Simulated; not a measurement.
# YVO3: a mean-field model with two kinds of site, by hand

Given the couplings of YVO3, at what temperature do the two kinds of site order in mean field, and which carries the larger order?

Main program and level: unnamed code; PBEsol with U = 3.2 eV on V d; plane-wave spin-polarised DFT, collinear, default PAW files, exchange couplings from one run's states.

**What experiment says.**

“Neutron diffraction study of YVO3, NdVO3, and TbVO3” (2006, arxiv:cond-mat/0604305) reports for YVO3, monoclinic distorted perovskite, by neutron diffraction (floating-zone crystal): ordering temperature (Neel temperature of V sublattice) 116 K.

In doubt: couplings from runs with rigid moments are approximate, which bears on exchange couplings and what follows from them; warnings of the run leave room for a lower electronic state (in some of the runs), so energies may not be the lowest and differences between runs may mislead.

## (1) The starting structure

It takes space group P2_1/c (No. 14, monoclinic). Conventional cell: a = 7.513 Å, b = 5.274 Å, c = 5.660 Å, α = 90.00°, β = 90.07°, γ = 90.00°. Nearest to Y lie 8 O at 2.25 to 2.65 Å. Nearest to V lie 6 O at 1.98 to 2.07 Å. Nearest to V lie 6 O at 1.98 to 2.06 Å. O has 2 V at 1.98 Å and 2 Y at 2.25 to 2.31 Å nearest. Nearest to O lie 2 V at 1.99 to 2.07 Å and 3 Y at 2.27 to 2.65 Å. O has 2 V at 2.00 to 2.06 Å and 3 Y at 2.27 to 2.64 Å nearest. Farther neighbours and most contacts between anions are not listed.

## (2) The couplings

Input file input.yaml:

```yaml
crystal:
  lattice:
    - [7.5127762926, 0.0, 0.0]
    - [0.0, 5.2743926041, 0.0]
    - [-0.0069563483, 0.0, 5.659844406]
  atoms:
    - { symbol: "Y", position: [0.74924189, 0.52057407, 0.071494] }
    - { symbol: "Y", position: [0.25075811, 0.02057407, 0.428506] }
    - { symbol: "Y", position: [0.25075811, 0.47942593, 0.928506] }
    - { symbol: "Y", position: [0.74924189, 0.97942593, 0.571494] }
    - { symbol: V, position: [0.0, 0.5, 0.5], spin: 1.5 }
    - { symbol: V, position: [0.5, 0.0, 0.0], spin: -1.5 }
    - { symbol: V, position: [0.0, 0.0, 0.0], spin: -1.5 }
    - { symbol: V, position: [0.5, 0.5, 0.5], spin: 1.5 }
    - { symbol: O, position: [0.74954238, 0.11089169, 0.96094195] }
    - { symbol: O, position: [0.25045762, 0.61089169, 0.53905805] }
    - { symbol: O, position: [0.25045762, 0.88910831, 0.03905805] }
    - { symbol: O, position: [0.74954238, 0.38910831, 0.46094195] }
    - { symbol: O, position: [0.05572049, 0.19283479, 0.68924946] }
    - { symbol: O, position: [0.94427951, 0.69283479, 0.81075054] }
    - { symbol: O, position: [0.94427951, 0.80716521, 0.31075054] }
    - { symbol: O, position: [0.05572049, 0.30716521, 0.18924946] }
    - { symbol: O, position: [0.55719794, 0.81667686, 0.30087186] }
    - { symbol: O, position: [0.44280206, 0.31667686, 0.19912814] }
    - { symbol: O, position: [0.44280206, 0.18332314, 0.69912814] }
    - { symbol: O, position: [0.55719794, 0.68332314, 0.80087186] }
magnetization:
  spin_polarized: true
kpoints:
  mp_grid: { grid: [4, 4, 4] }
  band_path:
    path:
      - [0.0, 0.0, 0.0]
      - [0.5, 0.0, 0.0]
      - [0.5, 0.5, 0.0]
      - [0.0, 0.0, 0.0]
      - [0.0, 0.0, 0.5]
      - [0.5, 0.5, 0.5]
      - [0.0, 0.5, 0.0]
    npoints: 11
hamiltonian:
  xc: pbesol
  hubbard:
    sites: [{ species: V, l: d, u_eff: 3.2, starting_ns: occupation_matrices }]
scf:
  occupations: { method: fermi_dirac, width: 0.02 }
  lower_state_search: "off"
output:
  write_bands: true
  eigenstates:
    nscf_kmesh: { grid: [4, 6, 6] }
    top_band: c126
    exchange_couplings: { magnetic: [{ species: V }] }
checkpoint:
  read: ground.run
```

Launch:

```console
dft run input.yaml --threads 32 --pin off --max-ram 143360MiB --backend cuda --events-out ev --progress --plain --runs-dir out
```

Numbers of over 12 decimals in the logs are rounded to 6 here.

The program printed:

```text
Warning: checkpoint.read: this deck types DFT+U occupations (hamiltonian.hubbard.sites[].starting_ns) that are not shown to be those of the saved run. The run lays them and its moments on the saved charge alone, without the saved matrices and orbitals. Where it can, it adopts starting moments for atoms that the deck gives none. It can end on another state than the saved one. A deck that types no starting_ns takes the saved state as far as its other differences allow
[...]
k-point 35 ↓: bands = ["-52.5425", "-52.4234", "-50.7375", "-50.6132", "-29.1644", "-29.1642", "-29.1629", "-29.1620", "-26.6565", "-26.6295", "-26.5801", "-26.5038", "-26.2575", "-26.1116", "-25.1642", "-25.0800", "-25.0707", "-24.9789", "-23.9799", "-23.7886", "-9.9367", "-9.9339", "-9.9309", "-9.9292", "-9.4650", "-9.4601", "-9.4598", "-9.4550", "-9.2491", "-9.2473", "-9.2442", "-9.2430", "-5.5398", "-5.5366", " [...]
Occupation matrices written to <dir>
[key lines of the parts left out:]
SCF converged after 16 iterations
```

It took 42 s on 1 × NVIDIA GB200 with 32 threads of Arm Neoverse V2, shared host; peak memory 5.7 GiB.

This run about the antiferromagnetic state, at constrained moments, gave the couplings below, with E = −Σ J_ij e_i·e_j over ordered pairs of unit vectors. The magnetic atoms fall into two kinds: V(A) (V5 and V7) and V(B) (V6 and V8). For one atom of each kind the table lists the shells whose term z × |J| reaches 10 % of the larger total from either end (a cut chosen so that the result stays within 4 % of the full sum); s is +1 for parallel and −1 for opposed moments in this state.

| from | to | distance (Å) | z | s | J (meV) | z s J (meV) |
| --- | --- | --- | --- | --- | --- | --- |
| V(A) | V(A) | 3.87 | 4 | -1 | 0.66 | -2.64 |
| V(A) | V(B) | 3.76 | 2 | +1 | 2.72 | 5.44 |
| V(B) | V(A) | 3.76 | 2 | +1 | 2.72 | 5.44 |
| V(B) | V(B) | 3.87 | 4 | -1 | -2.29 | 9.16 |

## (3) The molecular fields

Let m_A and m_B be the thermal means along each atom's own direction. Each pair counts twice, so an atom of kind a feels h_a = 2 Σ_b M_ab m_b, with M_ab the sum of z s J from a to the atoms of kind b. For classical unit spins m_a ≈ h_a/(3 k_BT) near the transition, so order sets in where k_BT = (2/3) λ, with λ the largest eigenvalue of M.

| M (meV) | to V(A) | to V(B) |
| --- | --- | --- |
| from V(A) | -2.64 | 5.44 |
| from V(B) | 5.44 | 9.16 |

λ = (M_AA + M_BB)/2 + √[((M_AA − M_BB)/2)² + M_AB M_BA] = 3.26 + √[(-5.9)² + 29.59] = 11.3 meV, so T = 2 × 11.29 / (3 × 0.08617) = 87.3 K. The program, with all shells, gives 89.6 K.

## (4) What came out

```json
{"largest eigenvalue of M": "11.3 meV", "mean-field temperature by hand": "87.3 K", "mean-field temperature of the program": "89.6 K"}
```

In words: The 2 × 2 matrix gives a mean-field temperature of 87.3 K, 2.6 % from the program's value. The eigenvector has m_B/m_A = 2.6: just below the transition V(B) carries the larger order. With fluctuations the other estimates are 50.7 K by Tyablikov. Possible causes of the miss against experiment: the U used is a customary value (see the range over U); the cell is not a measured one; classical spins order lower than quantum ones.

What this leaves open: The temperatures are classical; the common factor (S+1)/S = 2 would raise each of them, so which level comes nearest to experiment can rest on a cancellation. Couplings at another state differ pair by pair by 24 % of their summed size (both at rigid moments); this tests the other formula, not the couplings tabled. In sibling runs with other settings (the Hubbard U, the kind of rotation, the functional and Hund's J; 2 of 6 at rigid moments) the mean-field temperature, where this order stays the lowest by its couplings, runs from 72.9 to 92.9 K; it is not, or not firmly, in 3 (U = 0, LDA with U = 3.2 eV on V d and U = 1.92 eV on V d). This exercise is set only for crystals whose listed pairs give the program's mean-field value within 4 %, so that agreement is no test of the method. Temperatures are for classical spins of fixed length. The cell is a computed entry of a database, at its computed volume; whether it is the phase that this substance takes at low temperature was not checked, so the results belong to this structure alone. The program's own search for lower states was off in the run that this rests on.

Comparison with the measured values:

```
                quantity  measured  mean field, by hand     Tyablikov
ordering temperature (K)       116         87 (-24.7 %)  51 (-56.3 %)
```

Measured values from arxiv:cond-mat/0604305 (2006).

Verdict: For the ordering temperature, of the levels listed nearest comes mean field, by hand (-24.7 %) and farthest Tyablikov (-56.3 %). No cell relaxation is part of this session.

[Logs and program files are shortened in this print: banners, set-up blocks, solver, clock and traceback lines can be left out without a mark of their own.]

[Logs are printed without paths, hosts, clocks, repeated set-up lines and the standing remarks that a program may print on its own settings, such as how far it seeks lower states.]

[Hosts, paths, dates, database ids (printed as entryN), source tags and the programs' standing remarks are cut or masked in the printed files.]

[Where a cell is said to come from a database of computed structures, the database is the Materials Project.]
